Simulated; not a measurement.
**Th3N4: band edges against volume**

Wanted: the band edges of Th3N4 over a range of volumes.

Method: DFT PBEsol, scalar-relativistic, plane waves, PAW.

Most raw output is cut from this account.

## 1. The starting structure

The structure is trigonal, space group R-3m (No. 166). The conventional cell has a = 3.875 Å, b = 3.875 Å, c = 27.390 Å, α = 90.00°, β = 90.00°, γ = 120.00°. Th has 6 N at 2.53 Å nearest. Nearest to Th lie 7 N at 2.31 to 2.91 Å. Nearest to N lie 6 Th at 2.53 to 2.91 Å. Nearest to N lie 4 Th at 2.31 to 2.47 Å. Farther neighbours and most contacts between anions are not listed.

As a file:

```cif
data_structure
_symmetry_space_group_name_H-M 'P 1'
_symmetry_Int_Tables_number 1
_cell_length_a 9.4001
_cell_length_b 9.4001
_cell_length_c 9.4001
_cell_angle_alpha 23.790
_cell_angle_beta 23.790
_cell_angle_gamma 23.790
_cell_volume 118.73
loop_
_atom_site_label
_atom_site_type_symbol
_atom_site_fract_x
_atom_site_fract_y
_atom_site_fract_z
_atom_site_occupancy
Th1 Th 0.00000 0.00000 0.00000 1
Th2 Th 0.22210 0.22210 0.22210 1
Th3 Th 0.77790 0.77790 0.77790 1
N4 N 0.37660 0.37660 0.37660 1
N5 N 0.62340 0.62340 0.62340 1
N6 N 0.13200 0.13200 0.13200 1
N7 N 0.86800 0.86800 0.86800 1
```

## 2. Run at the given cell

The cell keeps its given size, so that the results do not carry the functional's error in volume. The ions relax in it.

input.yaml

```yaml
crystal:
  lattice:
    - [1.9375, 1.118616, 9.13]
    - [-1.9375, 1.118616, 9.13]
    - [0.0, -2.237232, 9.13]
  atoms:
    - { symbol: Th, position: [1.0, 0.0, 0.0] }
    - { symbol: Th, position: [0.2221, 0.2221, 0.2221] }
    - { symbol: Th, position: [0.7779, 0.7779, 0.7779] }
    - { symbol: "N", position: [0.3766, 0.3766, 0.3766] }
    - { symbol: "N", position: [0.6234, 0.6234, 0.6234] }
    - { symbol: "N", position: [0.132, 0.132, 0.132] }
    - { symbol: "N", position: [0.868, 0.868, 0.868] }
kpoints:
  mp_grid: { grid: [9, 9, 9] }
hamiltonian:
  xc: pbesol
scf:
  occupations: { method: gaussian, width: 0.02 }
output:
  forces: true
  stress: true
  eigenvalues: true
  populations: true
relax:
  adjacent_minimum: "off"
  f_tol: 0.001
  max_steps: 60
```

Run with:

```bash
$ dft run input.yaml --threads 4 --pin off --max-ram 9216MiB --backend cpu --events-out ev --progress --plain --runs-dir out
```

Wall time 13 s (4 threads of AMD EPYC 9B45 (Zen 5), shared host); peak memory 0.7 GiB; 50 s of CPU time.

Relaxation path:

```
step  energy less that of the first step (eV)  largest force component (eV/Å)
   1                                   0.0000                          0.1497
   2                                  -0.0011                          0.1558
   3                                  -0.0039                          0.0490
   4                                  -0.0039                          0.0765
   5                                  -0.0042                          0.0055
   6                                  -0.0042                          0.0002
   7                                  -0.0042                          0.0001
```

Forces are held to the 12 operations that the run works with; a distortion that breaks them can't arise in this run.

The atoms that moved most (Å):

```
atom     dx     dy      dz  length
  N7  0.000  0.000  -0.020   0.020
  N6  0.000  0.000   0.020   0.020
 Th2  0.000  0.000  -0.010   0.010
 Th3  0.000  0.000   0.010   0.010
  N5  0.000  0.000  -0.007   0.007
  N4  0.000  0.000   0.007   0.007
```

Numbers from this step:

| Item | Value |
| --- | --- |
| free energy | -40694.0228 eV |
| pressure | -3.998 GPa |
| energy per atom | -5813.4318 eV |
| volume per atom | 16.96 Å³/atom |
| VBM k | 0, 0.3333, -0.3333 |
| CBM k | 0.1111, -0.3333, -0.3333 |
| gap on the ground-state mesh | 1.408 eV |
| direct gap on the ground-state mesh | 1.837 eV |

The relaxation ends 0.6 meV an atom lower, with a largest force component of 1.5e-4 eV/Å.

## 3. Effective masses

The curvature is taken from levels at small steps around each extremum, in 13 directions and at two step lengths.

input.yaml

```yaml
crystal:
  lattice:
    - [1.9374998731, 1.1186160733, 9.13]
    - [-1.9374998731, 1.1186160733, 9.13]
    - [0.0, -2.2372321466, 9.13]
  atoms:
    - { symbol: Th, position: [1.0, 0.0, 0.0] }
    - { symbol: Th, position: [0.2217405347, 0.2217405347, 0.2217405347] }
    - { symbol: Th, position: [0.7782594653, 0.7782594653, 0.7782594653] }
    - { symbol: "N", position: [0.3768617894, 0.3768617894, 0.3768617894] }
    - { symbol: "N", position: [0.6231382106, 0.6231382106, 0.6231382106] }
    - { symbol: "N", position: [0.1327483349, 0.1327483349, 0.1327483349] }
    - { symbol: "N", position: [0.8672516651, 0.8672516651, 0.8672516651] }
kpoints:
  mp_grid: { grid: [9, 9, 9] }
hamiltonian:
  xc: pbesol
scf:
  occupations: { method: gaussian, width: 0.01 }
  n_extra_bands: 13
output:
  eigenvalues: true
  eigenstates:
    kpoints:
      - [0.0, -0.5, -0.5]
      - [0.002466901, -0.502466901, -0.5]
      - [0.001424266, -0.498575734, -0.502848532]
      - [0.011624677, -0.488375323, -0.488375323]
      - [0.002751471, -0.500737254, -0.502014217]
      - [0.000737254, -0.502751471, -0.497985783]
      - [0.009964251, -0.493524475, -0.491780112]
      - [-0.006475525, -0.509964251, -0.508219888]
      [... 151 more points cut here ...]
checkpoint:
  read: start.run
  write: ck
  compress: false
  write_wavefunctions: false
  write_every: 100000
```

It took 4.3 s on 4 threads; peak memory 0.7 GiB; 16 s of CPU time.

Numbers from this step:

- gap: 1.388 eV
- least direct gap at the extrema: 1.825 eV

Principal masses from central differences at 0.008 and 0.03 1/Å; none where several bands meet, where no mass tensor could be fitted or where the gap at the point is too small for a parabola. Band extrema:

```
      band            point  k1      k2       k3  valleys in the zone  degeneracy  E - E_VBM (eV)  direct gap there (eV)  m1 (m_e)  m2 (m_e)  m3 (m_e)  DOS mass of one valley (m_e)  conductivity mass (m_e)  non-parabolicity (1/eV)
conduction                F   0    -0.5     -0.5                    3           1           1.388                  2.092     0.499     0.703      4.42                          1.16                    0.821                        -
   valence  (0,-0.66,-0.34)   0  0.3405  -0.3405                    6           1               0                  1.825     0.613     0.892      15.8                          2.05                     1.07                        -
   valence                Γ   0       0        0                    1           1         -0.6009                  2.329     0.484      1.03      1.04                         0.803                     0.75                        -
```

Cartesian directions of the cell. Directional masses, by row:

```
      band            point  branch from the edge  offset from the edge (eV)  m along 100 (m_e)  m along 010 (m_e)  m along 001 (m_e)  m along 110 (m_e)  m along 101 (m_e)  m along 011 (m_e)  m along 111 (m_e)
conduction                F                     1                          0               0.96              0.772              0.764               1.06              0.519              0.573              0.538
   valence  (0,-0.66,-0.34)                     1                          0              0.664              0.801               14.3              0.628               1.41               1.63              0.993
   valence                Γ                     1                          0               1.01               1.01              0.469               1.01               0.67              0.666              0.763
```

The refined gap is 1.388 eV, 19 meV under the value on the ground-state mesh, which misses an extremum. Spin–orbit coupling is left out, and with these heavy atoms it can move the edges and change the masses.

## 4. Another volume, V/V0 1.05

The geometry is relaxed under the constraints or the target pressure that the input names.

The next volume of the series.

The cell differs from the one that the last finished run ended in (a 9.400 → 9.554 Å, b 9.400 → 9.554 Å, c 9.400 → 9.554 Å).

input.yaml

```yaml
crystal:
  lattice:
    - [1.9692678123, 1.1369573016, 9.2796987377]
    - [-1.9692678123, 1.1369573016, 9.2796987377]
    - [0.0, -2.2739146031, 9.2796987377]
  atoms:
    - { symbol: Th, position: [1.0, 0.0, 0.0] }
    - { symbol: Th, position: [0.2217405347, 0.2217405347, 0.2217405347] }
    - { symbol: Th, position: [0.7782594653, 0.7782594653, 0.7782594653] }
    - { symbol: "N", position: [0.3768617894, 0.3768617894, 0.3768617894] }
    - { symbol: "N", position: [0.6231382106, 0.6231382106, 0.6231382106] }
    - { symbol: "N", position: [0.1327483349, 0.1327483349, 0.1327483349] }
    - { symbol: "N", position: [0.8672516651, 0.8672516651, 0.8672516651] }
kpoints:
  mp_grid: { grid: [9, 9, 9] }
hamiltonian:
  xc: pbesol
scf:
  occupations: { method: gaussian, width: 0.02 }
output:
  forces: true
  stress: true
  eigenvalues: true
relax:
  adjacent_minimum: "off"
  f_tol: 0.001
  max_steps: 60
  cell: { stress_tol: 0.02, fix: [volume] }
```

Elapsed: 24 s, on 4 threads; peak memory 0.71 GiB; 91 s of CPU time.

Relaxation path:

```
step  energy less that of the first step (eV)  largest force component (eV/Å)  pressure (GPa)  volume (Å³)
   1                                   0.0000                          0.5156          -11.28       124.66
   2                                   0.3131                          2.5521           -4.36       124.66
   3                                  -0.0286                          0.1091           -9.93       124.66
   4                                  -0.0294                          0.0473           -9.80       124.66
   5                                  -0.0296                          0.0071           -9.83       124.66
   6                                  -0.0296                          0.0052           -9.82       124.66
   7                                  -0.0296                          0.0003           -9.82       124.66
  8*                                  -0.0299                          0.0004           -9.82       124.66
   9                                  -0.0299                          0.0004           -9.81       124.66
 10*                                  -0.0299                          0.0004           -9.81       124.66
```

Relaxation steps marked * repeat the geometry before them on a plane-wave basis chosen anew for their cell, so energy and pressure can jump there. Relaxation step 2 was tried and not accepted.

Forces are held to the 12 operations that the run works with; a distortion that breaks them can't arise in this run.

```
conventional cell, symmetrised  before   after  change
                         a (Å)   3.939   3.911  -0.7 %
                         b (Å)   3.939   3.911  -0.7 %
                         c (Å)  27.839  28.239  +1.4 %
              volume (Å³/atom)   17.81   17.81  -0.0 %
```

The atoms that moved most (Å, as changes of fractional coordinates times the final cell):

```
atom     dx     dy      dz  length
 Th3  0.000  0.000   0.028   0.028
 Th2  0.000  0.000  -0.028   0.028
  N7  0.000  0.000  -0.017   0.017
  N6  0.000  0.000   0.017   0.017
  N5  0.000  0.000   0.010   0.010
  N4  0.000  0.000  -0.010   0.010
```

The relaxation ends with a largest force component of 3.8e-4 eV/Å.

## 5. Band mesh and path, V/V0 1.05

Transport needs the bands over the whole zone. They are solved at fixed density on 12×12×12 points, with empty bands.

input.yaml

```yaml
crystal:
  lattice:
    - [1.9552673618, 1.1288741377, 9.413066791]
    - [-1.9552673618, 1.1288741377, 9.413066791]
    - [0.0, -2.2577482753, 9.413066791]
  atoms:
    - { symbol: Th, position: [1.0, 0.0, 0.0] }
    - { symbol: Th, position: [0.2207515685, 0.2207515685, 0.2207515685] }
    - { symbol: Th, position: [0.7792484315, 0.7792484315, 0.7792484315] }
    - { symbol: "N", position: [0.3764959302, 0.3764959302, 0.3764959302] }
    - { symbol: "N", position: [0.6235040698, 0.6235040698, 0.6235040698] }
    - { symbol: "N", position: [0.1333335432, 0.1333335432, 0.1333335432] }
    - { symbol: "N", position: [0.8666664568, 0.8666664568, 0.8666664568] }
kpoints:
  mp_grid: { grid: [9, 9, 9] }
  band_path:
    path:
      - [[0.0, 0.0, 0.0], [0.5, 0.5, 0.5], [0.82374512, 0.17625488, 0.5]]
      - [[0.5, -0.17625488, 0.17625488], [0.5, 0.0, 0.0], [0.0, 0.0, 0.0], [0.33812744, -0.33812744, 0.0]]
      - [[0.66187256, 0.0, 0.33812744], [0.5, 0.0, 0.5], [0.0, 0.0, 0.0]]
    npoints: 8
hamiltonian:
  xc: pbesol
scf:
  occupations: { method: gaussian, width: 0.01 }
  n_extra_bands: 13
output:
  eigenvalues: true
  boltztrap: { nscf_kmesh: [12, 12, 12] }
checkpoint:
  read: start.run
  write: ck
  compress: false
  write_wavefunctions: false
  write_every: 100000
```

Elapsed: 5.9 s, on 4 threads; peak memory 0.77 GiB.

The electronic bands at the labelled points (eV, zero at the Fermi level of the run; v1 is the highest filled band, c1 the lowest empty one):

```
     point     v4     v3     v2     v1    c1    c2    c3    c4
         Γ  -2.96  -1.63  -1.63  -1.25  0.90  1.39  1.82  1.82
   halfway  -2.66  -1.60  -1.60  -1.46  0.97  1.47  1.88  1.88
         T  -2.23  -1.82  -1.56  -1.56  1.06  1.72  1.96  1.97
   halfway  -2.37  -1.86  -1.49  -1.30  1.34  1.59  1.79  2.25
        H2  -2.12  -1.86  -1.33  -0.78  1.08  1.58  1.98  2.02
jump to H0  -2.12  -1.86  -1.33  -0.78  1.08  1.58  1.98  2.02
   halfway  -1.76  -1.67  -1.18  -1.07  1.26  1.34  2.05  2.15
         L  -1.89  -1.80  -1.35  -1.24  1.01  1.53  2.05  2.54
   halfway  -2.17  -1.97  -1.59  -1.47  0.94  1.53  2.01  2.25
         Γ  -2.96  -1.63  -1.63  -1.25  0.90  1.39  1.82  1.82
   halfway  -2.18  -1.97  -1.83  -1.45  1.26  1.29  2.06  2.27
        S0  -2.09  -1.84  -1.32  -0.78  1.07  1.60  1.92  2.04
jump to S2  -2.09  -1.84  -1.32  -0.78  1.07  1.60  1.92  2.04
   halfway  -1.90  -1.79  -1.55  -1.09  0.99  1.65  2.10  2.27
         F  -1.73  -1.65  -1.43  -1.35  0.76  1.79  1.99  2.39
   halfway  -2.56  -1.71  -1.64  -1.56  1.00  1.64  2.08  2.24
         Γ  -2.96  -1.63  -1.63  -1.25  0.90  1.39  1.82  1.82
```

The path shows an indirect gap of 1.54 eV (valence top at S0, conduction bottom at F). The least direct gap is 1.85 eV.

## 6. Effective masses, V/V0 1.05

input.yaml, the sections that differ from step 5:

```yaml
kpoints:
  mp_grid: { grid: [9, 9, 9] }
output:
  eigenvalues: true
  eigenstates:
    kpoints:
      - [0.0, -0.5, -0.5]
      - [0.002489524, -0.502489524, -0.5]
      - [0.001437327, -0.498562673, -0.502874654]
      - [0.011985089, -0.488014911, -0.488014911]
      - [0.002776703, -0.500744015, -0.502032688]
      - [0.000744015, -0.502776703, -0.497967312]
      - [0.010235097, -0.493285621, -0.491525262]
      - [-0.006714379, -0.510235097, -0.508474738]
      [... 204 more points cut here ...]
# crystal, hamiltonian, scf, checkpoint: as in step 5
```

It took 6.4 s on 4 threads; peak memory 0.83 GiB.

Principal masses from central differences at 0.008 and 0.03 1/Å; none where several bands meet, where no mass tensor could be fitted or where the gap at the point is too small for a parabola. Band extrema:

```
      band  point  k1      k2       k3  valleys in the zone  degeneracy  E - E_VBM (eV)  direct gap there (eV)  m1 (m_e)  m2 (m_e)  m3 (m_e)  DOS mass of one valley (m_e)  conductivity mass (m_e)  non-parabolicity (1/eV)
conduction      F   0    -0.5     -0.5                    3           1           1.542                  2.117     0.546     0.746       4.4                          1.21                    0.883                        -
conduction      Γ   0       0        0                    1           1           1.681                   2.15     0.671     0.671       1.3                         0.838                    0.801                        -
   valence    S_0   0  0.3399  -0.3399                    6           1               0                  1.851     0.631     0.955      18.9                          2.25                     1.12                        -
   valence      Γ   0       0        0                    1           1         -0.4689                   2.15     0.453       1.1      1.11                          0.82                    0.746                        -
```

At V/V0 = 1.05 the gap is 1.54 eV, from S0 to F, against 1.39 eV (k = (0, -0.66, -0.34) to F) at 1.

## 7. Another volume, V/V0 1.025

The cell differs from the one that the last finished run ended in (a 9.680 → 9.478 Å, b 9.680 → 9.478 Å, c 9.680 → 9.478 Å, α 23.3 → 23.8°, β 23.3 → 23.8°, γ 23.3 → 23.8°).

input.yaml

```yaml
crystal:
  lattice:
    - [1.9535129949, 1.1278612535, 9.2054579674]
    - [-1.9535129949, 1.1278612535, 9.2054579674]
    - [0.0, -2.2557225069, 9.2054579674]
  atoms:
    - { symbol: Th, position: [1.0, 0.0, 0.0] }
    - { symbol: Th, position: [0.2217405347, 0.2217405347, 0.2217405347] }
    - { symbol: Th, position: [0.7782594653, 0.7782594653, 0.7782594653] }
    - { symbol: "N", position: [0.3768617894, 0.3768617894, 0.3768617894] }
    - { symbol: "N", position: [0.6231382106, 0.6231382106, 0.6231382106] }
    - { symbol: "N", position: [0.1327483349, 0.1327483349, 0.1327483349] }
    - { symbol: "N", position: [0.8672516651, 0.8672516651, 0.8672516651] }
kpoints:
  mp_grid: { grid: [9, 9, 9] }
hamiltonian:
  xc: pbesol
scf:
  occupations: { method: gaussian, width: 0.02 }
output:
  forces: true
  stress: true
  eigenvalues: true
relax:
  adjacent_minimum: "off"
  f_tol: 0.001
  max_steps: 60
  cell: { stress_tol: 0.02, fix: [volume] }
```

It took 17 s on 4 threads; peak memory 0.7 GiB.

Step by step:

```
step  energy less that of the first step (eV)  largest force component (eV/Å)  pressure (GPa)  volume (Å³)
   1                                   0.0000                          0.2695           -7.88       121.69
   2                                   0.0694                          1.2121           -4.59       121.69
   3                                  -0.0080                          0.0613           -7.07       121.69
   4                                  -0.0078                          0.0784           -6.97       121.69
   5                                  -0.0084                          0.0016           -7.06       121.69
   6                                  -0.0084                          0.0003           -7.06       121.69
  7*                                  -0.0085                          0.0003           -7.06       121.69
```

Relaxation steps marked * repeat the geometry before them on a plane-wave basis chosen anew for their cell, so energy and pressure can jump there. Relaxation steps 2, 4 were tried and not accepted.

Forces are held to the 12 operations that the run works with; a distortion that breaks them can't arise in this run.

```
conventional cell, symmetrised  before   after  change
                         a (Å)   3.907   3.892  -0.4 %
                         b (Å)   3.907   3.892  -0.4 %
                         c (Å)  27.616  27.834  +0.8 %
              volume (Å³/atom)   17.38   17.38  +0.0 %
```

The atoms that moved most (Å, as changes of fractional coordinates times the final cell):

```
atom     dx     dy      dz  length
 Th2  0.000  0.000  -0.014   0.014
 Th3  0.000  0.000   0.014   0.014
  N7  0.000  0.000  -0.009   0.009
  N6  0.000  0.000   0.009   0.009
```

The relaxation ends with a largest force component of 2.9e-4 eV/Å.

[end of part 1 of 3]

[Launcher and loader lines and one remark on files are left out of these logs.]

[Logs are printed without paths, hosts, clocks, repeated set-up lines and the standing remarks that a program may print on its own settings, such as how far it seeks lower states.]

[Hosts, paths, dates, database ids (printed as entryN), source tags and the programs' standing remarks are cut or masked in the printed files.]
